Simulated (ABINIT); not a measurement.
# Quasiparticle gap of CsCdF3 (Pm-3m) in ABINIT, part 2 of 3

How does a plane-wave GW calculation on CsCdF3 (Pm-3m) run from the first input to the gap?

ABINIT 10.8.3; LDA and many-body steps on it, plane waves. Known limits of the many-body steps: not at the basis limit; d shell near the gap, gap tends to lie low; no spin-orbit coupling; coarse k mesh.

So far. Step 2 (Ground state): The gap is indirect, with the least direct gap 1.09 eV higher.

## 3. Bands along the symmetry lines

Level of this step: DFT, LDA, plane waves, norm-conserving pseudopotentials (ABINIT).

Levels along a band path, at the cheap level, show where the edges lie and whether the meshes to come will hold them.

run.abi

```
acell 3*1.0 Angstrom
rprim 
  4.486810680000 0.000000000000 0.000000000000
  0.000000000000 4.486810680000 0.000000000000
  0.000000000000 0.000000000000 4.486810680000
ntypat 3
znucl 55 48 9
natom 5
typat 1 2 3 3 3
xred 
  0.000000000000 0.000000000000 0.000000000000
  0.500000000000 0.500000000000 0.500000000000
  0.000000000000 0.500000000000 0.500000000000
  0.500000000000 0.000000000000 0.500000000000
  0.500000000000 0.500000000000 0.000000000000
pp_dirpath "pseudos"
pseudos "Cs.upf, Cd.upf, F.upf"
ecut 47
iscf -2
irdden 1
kptopt 0
nkpt 50
kpt 
  0.00000000 0.00000000 0.00000000
  0.00000000 0.06250000 0.00000000
  0.00000000 0.12500000 0.00000000
  0.00000000 0.18750000 0.00000000
  0.00000000 0.25000000 0.00000000
  0.00000000 0.31250000 0.00000000
  0.00000000 0.37500000 0.00000000
  0.00000000 0.43750000 0.00000000
  0.00000000 0.50000000 0.00000000
  0.06250000 0.50000000 0.00000000
  0.12500000 0.50000000 0.00000000
  0.18750000 0.50000000 0.00000000
  0.25000000 0.50000000 0.00000000
  0.31250000 0.50000000 0.00000000
  0.37500000 0.50000000 0.00000000
  0.43750000 0.50000000 0.00000000
  0.50000000 0.50000000 0.00000000
  0.43750000 0.43750000 0.00000000
  0.37500000 0.37500000 0.00000000
  0.31250000 0.31250000 0.00000000
  0.25000000 0.25000000 0.00000000
  0.18750000 0.18750000 0.00000000
  0.12500000 0.12500000 0.00000000
  0.06250000 0.06250000 0.00000000
  0.00000000 0.00000000 0.00000000
  0.06250000 0.06250000 0.06250000
  0.12500000 0.12500000 0.12500000
  0.18750000 0.18750000 0.18750000
  0.25000000 0.25000000 0.25000000
  0.31250000 0.31250000 0.31250000
  0.37500000 0.37500000 0.37500000
  0.43750000 0.43750000 0.43750000
  0.50000000 0.50000000 0.50000000
  0.43750000 0.50000000 0.43750000
  0.37500000 0.50000000 0.37500000
  0.31250000 0.50000000 0.31250000
  0.25000000 0.50000000 0.25000000
  0.18750000 0.50000000 0.18750000
  0.12500000 0.50000000 0.12500000
  0.06250000 0.50000000 0.06250000
  0.00000000 0.50000000 0.00000000
  0.50000000 0.50000000 0.50000000
  0.50000000 0.50000000 0.43750000
  0.50000000 0.50000000 0.37500000
  0.50000000 0.50000000 0.31250000
  0.50000000 0.50000000 0.25000000
  0.50000000 0.50000000 0.18750000
  0.50000000 0.50000000 0.12500000
  0.50000000 0.50000000 0.06250000
  0.50000000 0.50000000 0.00000000
istwfk *1
nband 32
nbdbuf 2
tolwfr 1e-08
nstep 40
prtwf 0
prtvol 0
indata_prefix "in"
outdata_prefix "out"
tmpdata_prefix "tmp"
```

Launch:

```sh
OMP_NUM_THREADS=1 mpirun -n 8 abinit run.abi > log
```

Numbers of over 12 decimals in the logs are rounded to 6 here.

The program printed:

```text
.Version 10.8.3 of ABINIT. v10.8.2 released Aug 2026.

 Symmetries : space group Pm -3 m (#221); Bravais cP (primitive cubic)
[... echo of the input left out ...]
== DATASET  1 ==================================================================
-   mpi_nproc: 8, omp_nthreads: 1 (-1 if OMP is not activated)

--- !DatasetInfo
iteration_state: {dtset: 1, }
dimensions: {natom: 5, nkpt: 50, mband: 32, nsppol: 1, nspinor: 1, nspden: 1, mpw: 9448, }
cutoff_energies: {ecut:  47.0, pawecutdg:  -1.0, }
electrons: {nelect:   5.00000000E+01, charge:   0.00000000E+00, occopt:   1.00000000E+00, tsmear:   1.00000000E-02, }

 Real(R)+Recip(G) space primitive vectors, cartesian coordinates (Bohr,Bohr^-1):
 R(1)=  8.4788434  0.0000000  0.0000000  G(1)=  0.1179406  0.0000000  0.0000000
 R(2)=  0.0000000  8.4788434  0.0000000  G(2)=  0.0000000  0.1179406  0.0000000
 R(3)=  0.0000000  0.0000000  8.4788434  G(3)=  0.0000000  0.0000000  0.1179406
 Unit cell volume ucvol=  6.0955070E+02 bohr^3
 Angles (23,13,12)=  9.00000000E+01  9.00000000E+01  9.00000000E+01 degrees

 getcut: wavevector=  0.0000  0.0000  0.0000  ngfft=  54  54  54
         ecut(hartree)=     47.000   => boxcut(ratio)=   2.06368

--- Pseudopotential description ------------------------------------------------
- Cs Generated using ONCVPSP code by D. R. Hamann
- 55.00000   9.00000  201201                  znucl, zion, pspdat
12 -1012 3 -1 2328                            pspcod,pspxc,lmax,lloc,mmax
     nproj     2     2     2     2
  pspatm : epsatm=   21.68725381
         --- l  ekb(1:nproj) -->
             0    6.247599    0.778427
             1    6.343167    0.797067
             2    3.778962    0.917083
[...]
pspatm: atomic psp has been read  and splines computed

- Cd Generated using ONCVPSP code by D. R. Hamann
- 48.00000  20.00000  180309                  znucl, zion, pspdat
12 -1012 2 -1 1336                            pspcod,pspxc,lmax,lloc,mmax
     nproj     2     2     2     0
  pspatm : epsatm=   23.37058476
         --- l  ekb(1:nproj) -->
[...]
pspatm: atomic psp has been read  and splines computed

- F Generated using ONCVPSP code by D. R. Hamann
-  9.00000   7.00000  201202                  znucl, zion, pspdat
12 -1012 2 -1 824                             pspcod,pspxc,lmax,lloc,mmax
     nproj     2     2     1     0
  pspatm : epsatm=    4.94580260
         --- l  ekb(1:nproj) -->
[...]
2   -2.364936
 pspatm: atomic psp has been read  and splines computed

--------------------------------------------------------------------------------

================================================================================
 prteigrs : about to open file out_EIG
 Non-SCF case, kpt    1 (  0.00000  0.00000  0.00000), residuals and eigenvalues=
  2.64E-09  3.05E-09  6.15E-09  5.30E-09  3.66E-09  3.13E-09  5.78E-09  1.42E-09
[...]
Non-SCF case, kpt   49 (  0.50000  0.50000  0.06250), residuals and eigenvalues=
[...]
4.5634E-01  4.5634E-01
 Non-SCF case, kpt   50 (  0.50000  0.50000  0.00000), residuals and eigenvalues=
[...]
3.4628E-03  1.4625E-02  1.4625E-02  2.0048E-02  2.0048E-02  2.6409E-02
  6.5187E-02  2.9646E-01  3.9238E-01  4.1170E-01  4.1170E-01  4.4675E-01
  4.4676E-01  4.5912E-01

--- !ResultsGS
iteration_state: {dtset: 1, }
comment   : Summary of ground state results
lattice_vectors:
- [  8.4788434,   0.0000000,   0.0000000, ]
- [  0.0000000,   8.4788434,   0.0000000, ]
- [  0.0000000,   0.0000000,   8.4788434, ]
lattice_lengths: [   8.47884,    8.47884,    8.47884, ]
lattice_angles: [ 90.000,  90.000,  90.000, ] # degrees, (23, 13, 12)
lattice_volume:   6.0955070E+02
convergence: {deltae:  0.000E+00, res2:  0.000E+00, residm:  9.996E-09, diffor:  0.000E+00, }
etotal    :  -2.72649421E+02
entropy   :   0.00000000E+00
fermie    :   6.52494496E-02
cartesian_stress_tensor: null
pressure_GPa: null
xred      :
- [  0.0000E+00,   0.0000E+00,   0.0000E+00, Cs]
- [  5.0000E-01,   5.0000E-01,   5.0000E-01, Cd]
- [  0.0000E+00,   5.0000E-01,   5.0000E-01,  F]
- [  5.0000E-01,   0.0000E+00,   5.0000E-01,  F]
- [  5.0000E-01,   5.0000E-01,   0.0000E+00,  F]
cartesian_forces: null
force_length_stats: {min: null, max: null, mean: null, }

 Integrated electronic density in atomic spheres:
 ------------------------------------------------
 Atom  Sphere_radius  Integrated_density
[...]
================================================================================

 ----iterations are completed or convergence reached----

 Mean square residual over all n,k,spin=   64.857E-10; max=  99.956E-10
 reduced coordinates (array xred) for    5 atoms
[...]
0.500000000000      0.000000000000      0.500000000000
       0.500000000000      0.500000000000      0.000000000000

 cartesian coordinates (angstrom) at end:
    1      0.000000     0.000000     0.000000
    2      2.243405     2.243405     2.243405
    3      0.000000     2.243405     2.243405
    4      2.243405     0.000000     2.243405
    5      2.243405     2.243405     0.000000
 length scales=  1.889726125908  1.889726125908  1.889726125908 bohr
              =  1.000000000000  1.000000000000  1.000000000000 angstroms
 prteigrs : about to open file out_EIG
 Eigenvalues (hartree) for nkpt=  50  k points:
 kpt#   1, nband= 32, wtk=  1.00000, kpt=  0.0000  0.0000  0.0000 (reduced coord)
[...]
kpt#   2, nband= 32, wtk=  1.00000, kpt=  0.0000  0.0625  0.0000 (reduced coord)
[...]
kpt#   3, nband= 32, wtk=  1.00000, kpt=  0.0000  0.1250  0.0000 (reduced coord)
[...]
kpt#  49, nband= 32, wtk=  1.00000, kpt=  0.5000  0.5000  0.0625 (reduced coord)
[...]
kpt#  50, nband= 32, wtk=  1.00000, kpt=  0.5000  0.5000  0.0000 (reduced coord)
[...]
-0.04215   -0.03502    0.00346    0.01462    0.01462    0.02005    0.02005    0.02641
   0.06519    0.29646    0.39238    0.41170    0.41170    0.44675    0.44676    0.45912

== END DATASET(S) ==============================================================
================================================================================

 -outvars: echo values of variables after computation  --------
            nband          32
             nkpt          50
          spgroup         221
 [... the other variables as echoed above ...]

 Calculation completed.
```

Wall time 78 s (8 MPI ranks of Arm Neoverse V2, shared host); peak memory 0.82 GiB.

This step gave:

```
gap                        : 3.083 eV
k of the valence top       : 0.5, 0.5, 0.5
k of the conduction bottom : 0, 0, 0
least direct gap           : 4.172 eV
```

The gap is 3.083 eV, as in the run before at this level.

The electronic bands at the labelled points (eV, zero at the top of the highest filled band):

```csv
point,band 22,band 23,band 24,band 25,band 26,band 27,band 28,band 29
Γ,-1.45,-1.09,-1.09,-1.09,3.08,7.41,7.41,9.53
halfway,-1.45,-1.45,-1.13,-1.13,4.10,7.81,7.91,9.68
X,-1.47,-1.47,-1.12,-1.12,5.53,7.33,8.26,9.63
halfway,-1.41,-1.25,-1.10,-0.61,5.87,7.99,8.93,9.32
M,-1.23,-1.23,-1.06,0.00,6.29,8.90,9.43,9.43
halfway,-1.41,-1.33,-1.22,-0.86,4.81,8.07,8.73,9.34
Γ,-1.45,-1.09,-1.09,-1.09,3.08,7.41,7.41,9.53
halfway,-1.31,-1.25,-0.90,-0.90,5.32,8.55,8.55,9.61
R,-0.98,-0.98,0.00,0.00,7.03,7.03,7.03,8.09
halfway,-1.21,-1.07,-1.01,-0.49,6.15,8.02,8.26,9.52
X,-1.47,-1.47,-1.12,-1.12,5.53,7.33,8.26,9.63
jump to R,-0.98,-0.98,0.00,0.00,7.03,7.03,7.03,8.09
halfway,-1.10,-1.05,-0.90,0.00,6.53,7.85,7.85,9.13
M,-1.23,-1.23,-1.06,0.00,6.29,8.90,9.43,9.43
```

## 4. Empty states on the mesh, 2×2×2 mesh, 92 bands

The sums over transitions need many empty states on a uniform mesh; this step solves for them.

run.abi

```
acell 3*1.0 Angstrom
rprim 
  4.486810680000 0.000000000000 0.000000000000
  0.000000000000 4.486810680000 0.000000000000
  0.000000000000 0.000000000000 4.486810680000
ntypat 3
znucl 55 48 9
natom 5
typat 1 2 3 3 3
xred 
  0.000000000000 0.000000000000 0.000000000000
  0.500000000000 0.500000000000 0.500000000000
  0.000000000000 0.500000000000 0.500000000000
  0.500000000000 0.000000000000 0.500000000000
  0.500000000000 0.500000000000 0.000000000000
pp_dirpath "pseudos"
pseudos "Cs.upf, Cd.upf, F.upf"
ecut 47
ngkpt 2 2 2
nshiftk 1
shiftk 0 0 0
kptopt 1
chksymbreak 0
iscf -2
irdden 1
istwfk *1
nband 92
nbdbuf 8
tolwfr 1e-09
nstep 60
prtvol 0
indata_prefix "in"
outdata_prefix "out"
tmpdata_prefix "tmp"
```

The program printed:

```text
.Version 10.8.3 of ABINIT. v10.8.2 released Aug 2026.

 Symmetries : space group Pm -3 m (#221); Bravais cP (primitive cubic)
[... echo of the input left out ...]
== DATASET  1 ==================================================================
-   mpi_nproc: 8, omp_nthreads: 1 (-1 if OMP is not activated)
-    --> not optimal distribution: autoparal keyword recommended in input file <--

--- !DatasetInfo
iteration_state: {dtset: 1, }
dimensions: {natom: 5, nkpt: 4, mband: 92, nsppol: 1, nspinor: 1, nspden: 1, mpw: 9448, }
cutoff_energies: {ecut:  47.0, pawecutdg:  -1.0, }
electrons: {nelect:   5.00000000E+01, charge:   0.00000000E+00, occopt:   1.00000000E+00, tsmear:   1.00000000E-02, }

 Real(R)+Recip(G) space primitive vectors, cartesian coordinates (Bohr,Bohr^-1):
 R(1)=  8.4788434  0.0000000  0.0000000  G(1)=  0.1179406  0.0000000  0.0000000
 R(2)=  0.0000000  8.4788434  0.0000000  G(2)=  0.0000000  0.1179406  0.0000000
 R(3)=  0.0000000  0.0000000  8.4788434  G(3)=  0.0000000  0.0000000  0.1179406
 Unit cell volume ucvol=  6.0955070E+02 bohr^3
 Angles (23,13,12)=  9.00000000E+01  9.00000000E+01  9.00000000E+01 degrees

 getcut: wavevector=  0.0000  0.0000  0.0000  ngfft=  54  54  54
         ecut(hartree)=     47.000   => boxcut(ratio)=   2.06368

--- Pseudopotential description ------------------------------------------------
- Cs Generated using ONCVPSP code by D. R. Hamann
- 55.00000   9.00000  201201                  znucl, zion, pspdat
12 -1012 3 -1 2328                            pspcod,pspxc,lmax,lloc,mmax
     nproj     2     2     2     2
  pspatm : epsatm=   21.68725381
         --- l  ekb(1:nproj) -->
             0    6.247599    0.778427
             1    6.343167    0.797067
             2    3.778962    0.917083
[...]
pspatm: atomic psp has been read  and splines computed

- Cd Generated using ONCVPSP code by D. R. Hamann
- 48.00000  20.00000  180309                  znucl, zion, pspdat
12 -1012 2 -1 1336                            pspcod,pspxc,lmax,lloc,mmax
     nproj     2     2     2     0
  pspatm : epsatm=   23.37058476
         --- l  ekb(1:nproj) -->
[...]
pspatm: atomic psp has been read  and splines computed

- F Generated using ONCVPSP code by D. R. Hamann
-  9.00000   7.00000  201202                  znucl, zion, pspdat
12 -1012 2 -1 824                             pspcod,pspxc,lmax,lloc,mmax
     nproj     2     2     1     0
  pspatm : epsatm=    4.94580260
         --- l  ekb(1:nproj) -->
[...]
2   -2.364936
 pspatm: atomic psp has been read  and splines computed

--------------------------------------------------------------------------------

================================================================================
 prteigrs : about to open file out_EIG
 Non-SCF case, kpt    1 (  0.00000  0.00000  0.00000), residuals and eigenvalues=
[...]
4.50E-10  8.50E-10  9.06E-10  1.41E-10  2.26E-10  3.80E-10  3.61E-10  7.70E-10
  2.36E-10  3.26E-10  4.32E-10  1.24E-10  4.60E-10  9.80E-10  1.93E-10  3.30E-10
[...]
6.28E-10  7.43E-09  2.20E-08  4.74E-06
 -3.5632E+00 -2.1368E+00 -2.1368E+00 -2.1368E+00 -6.7464E-01 -6.6090E-01
 -6.6090E-01 -5.9194E-01 -1.1837E-01 -1.1837E-01 -1.1837E-01 -1.1671E-01
 -1.1671E-01 -1.1671E-01 -1.0273E-01 -1.0273E-01 -3.5333E-02 -3.5333E-02
[...]
1.4447E+00  1.4468E+00  1.4468E+00  1.4773E+00  1.4965E+00  1.4965E+00
  1.4965E+00  1.5166E+00  1.5166E+00  1.5166E+00  1.5312E+00  1.5312E+00
  1.5312E+00  1.5748E+00
 prteigrs : prtvol=0 or 1, do not print more k-points.

--- !ResultsGS
iteration_state: {dtset: 1, }
comment   : Summary of ground state results
lattice_vectors:
- [  8.4788434,   0.0000000,   0.0000000, ]
- [  0.0000000,   8.4788434,   0.0000000, ]
- [  0.0000000,   0.0000000,   8.4788434, ]
lattice_lengths: [   8.47884,    8.47884,    8.47884, ]
lattice_angles: [ 90.000,  90.000,  90.000, ] # degrees, (23, 13, 12)
lattice_volume:   6.0955070E+02
convergence: {deltae:  0.000E+00, res2:  0.000E+00, residm:  9.942E-10, diffor:  0.000E+00, }
etotal    :  -2.72649421E+02
entropy   :   0.00000000E+00
fermie    :   6.52494496E-02
cartesian_stress_tensor: null
pressure_GPa: null
xred      :
- [  0.0000E+00,   0.0000E+00,   0.0000E+00, Cs]
- [  5.0000E-01,   5.0000E-01,   5.0000E-01, Cd]
- [  0.0000E+00,   5.0000E-01,   5.0000E-01,  F]
- [  5.0000E-01,   0.0000E+00,   5.0000E-01,  F]
- [  5.0000E-01,   5.0000E-01,   0.0000E+00,  F]
cartesian_forces: null
force_length_stats: {min: null, max: null, mean: null, }

 Integrated electronic density in atomic spheres:
 ------------------------------------------------
 Atom  Sphere_radius  Integrated_density
[...]
================================================================================

 ----iterations are completed or convergence reached----

 Mean square residual over all n,k,spin=   50.596E-11; max=  99.419E-11
 reduced coordinates (array xred) for    5 atoms
[...]
0.500000000000      0.000000000000      0.500000000000
       0.500000000000      0.500000000000      0.000000000000

 cartesian coordinates (angstrom) at end:
    1      0.000000     0.000000     0.000000
    2      2.243405     2.243405     2.243405
    3      0.000000     2.243405     2.243405
    4      2.243405     0.000000     2.243405
    5      2.243405     2.243405     0.000000
 length scales=  1.889726125908  1.889726125908  1.889726125908 bohr
              =  1.000000000000  1.000000000000  1.000000000000 angstroms
 prteigrs : about to open file out_EIG
 Eigenvalues (hartree) for nkpt=   4  k points:
 kpt#   1, nband= 92, wtk=  0.12500, kpt=  0.0000  0.0000  0.0000 (reduced coord)
[...]
1.31096    1.33337    1.33337    1.33337    1.44468    1.44468    1.44468    1.44677
   1.44677    1.47727    1.49653    1.49653    1.49653    1.51661    1.51661    1.51661
   1.53122    1.53122    1.53122    1.57481
 prteigrs : prtvol=0 or 1, do not print more k-points.

== END DATASET(S) ==============================================================
================================================================================

 -outvars: echo values of variables after computation  --------
            nband          92
             nkpt           4
          spgroup         221
 [... the other variables as echoed above ...]

 Calculation completed.
```

Wall time 42 s (8 MPI ranks); peak memory 0.64 GiB.

This step gave:

```
gap                                                           : 3.083 eV
k of the valence top                                          : 0.5, 0.5, 0.5
k of the conduction bottom                                    : 0, 0, 0
least direct gap                                              : 4.172 eV
k points computed                                             : 4
lowest point of the top converged band, above the valence top : 37.97 eV
```

On this mesh the gap is 3.083 eV.

## 5. Screening, 2×2×2 mesh, 84 bands, screening to 106.1 eV

The RPA dielectric matrix is built and inverted for each q.

This step: RPA screening on LDA, plane waves, norm-conserving pseudopotentials.

Edit run.abi of step 4 so:

```diff
@@ -23,10 +23,11 @@
 chksymbreak 0
-iscf -2
-irdden 1
 istwfk *1
-nband 92
-nbdbuf 8
-tolwfr 1e-09
-nstep 60
-prtvol 0
+occopt 1
+irdwfk 1
+optdriver 3
+nband 84
+ecuteps 3.9
+inclvkb 2
+awtr 1
+symchi 1
 indata_prefix "in"
```

The program printed:

```text
.Version 10.8.3 of ABINIT. v10.8.2 released Aug 2026.

 Symmetries : space group Pm -3 m (#221); Bravais cP (primitive cubic)
[... echo of the input left out ...]
== DATASET  1 ==================================================================
-   mpi_nproc: 8, omp_nthreads: 1 (-1 if OMP is not activated)

--- !DatasetInfo
iteration_state: {dtset: 1, }
dimensions: {natom: 5, nkpt: 4, mband: 84, nsppol: 1, nspinor: 1, nspden: 1, mpw: 9448, }
cutoff_energies: {ecut:  47.0, pawecutdg:  -1.0, }
electrons: {nelect:   5.00000000E+01, charge:   0.00000000E+00, occopt:   1.00000000E+00, tsmear:   1.00000000E-02, }

 SCREENING: Calculation of the susceptibility and dielectric matrices

 Based on a program developped by R.W. Godby, V. Olevano, G. Onida, and L. Reining.
 Incorporated in ABINIT by V. Olevano, G.-M. Rignanese, and M. Torrent.
.Using double precision arithmetic ; gwpc =  8

[... cell and pseudopotentials left out ...]
--------------------------------------------------------------------------------

 ==== K-mesh for the wavefunctions ====
 Number of points in the irreducible wedge :     4
[... list of points left out ...]
 Together with 48 symmetry operations and time-reversal symmetry
 yields     8 points in the full Brillouin Zone.

 ==== Q-mesh for the screening function ====
 Number of points in the irreducible wedge :     4
[... list of points left out ...]
 Together with 48 symmetry operations and time-reversal symmetry
 yields     8 points in the full Brillouin Zone.

 setmesh: FFT mesh size selected  =    36x   36x   36
          total number of points  =        46656

 vcoul_init : cutoff-mode = AUXILIARY_FUNCTION
 q-points for optical limit:   1
     1)      0.000010    0.000020    0.000030

- screening: taking advantage of time-reversal symmetry
- Maximum band index for partially occupied states nbvw = 25
- Remaining bands to be divided among processors   nbcw = 59
- Number of bands treated by each node ~7

 Number of electrons calculated from density =   50.0000; Expected =   50.0000
 average of density, n =  0.082028
 r_s =    1.4277
 omega_plasma =   27.6271 [eV]

 calculating chi0 at frequencies [eV] :
  1    0.000000E+00    0.000000E+00
  2    0.000000E+00    2.762712E+01

--------------------------------------------------------------------------------
  q-point number  1        q = ( 0.000000, 0.000000, 0.000000) [r.l.u.]
--------------------------------------------------------------------------------
[... chi0 elements left out ...]
 For q-point:  0.000010 0.000020 0.000030
  dielectric constant =   2.7037
  dielectric constant without local fields =   2.9252

  Average fulfillment of the sum rule on Im[epsilon] for q-point    1 :     33.88  [%]
[... wings left out ...]
  q-point number  2        q = ( 0.500000, 0.000000, 0.000000) [r.l.u.]
--------------------------------------------------------------------------------
[... chi0 elements left out ...]
  Average fulfillment of the sum rule on Im[epsilon] for q-point    2 :     41.90  [%]

 [... 2 further q-points ...]
```

Elapsed: 11 s, on 8 MPI ranks; peak memory 2.2 GiB; 89 s of CPU time.

Numbers from this step:

```yaml
eps_infinity_with_local_fields_on_this_mesh_along_the_program_s_q_direction: 2.704
the_same_without_local_fields: 2.925
plasma_frequency: 27.63 eV
plane_waves_in_the_screening_matrix: 251
```

Local fields lower ε∞ by 8 %. On a Γ-centred mesh this coarse the value itself is usually too large, while a short band sum pulls it down.

(Part 2 of 3 ends here.)

[Paths, hosts, dates, memory and timing lines, banners, echoed tables and standing remarks are left out of the program output.]

[Logs are printed without paths, hosts, clocks, repeated set-up lines and the standing remarks that a program may print on its own settings, such as how far it seeks lower states.]

[Runs of the session that timed out or met a known fault of the program may be left out.]

[Hosts, paths, dates, database ids (printed as entryN), source tags and the programs' standing remarks are cut or masked in the printed files.]

[G0W0 gaps are taken among the corrected bands and points alone; a level outside them can change the order at an edge.]

[Where the unnamed code stands beside ABINIT at settings called matched, ABINIT's density can come from a denser mesh and the files from another edition; pairs whose starting gaps differed by over 0.03 eV were left out, so agreement reads better than it is.]
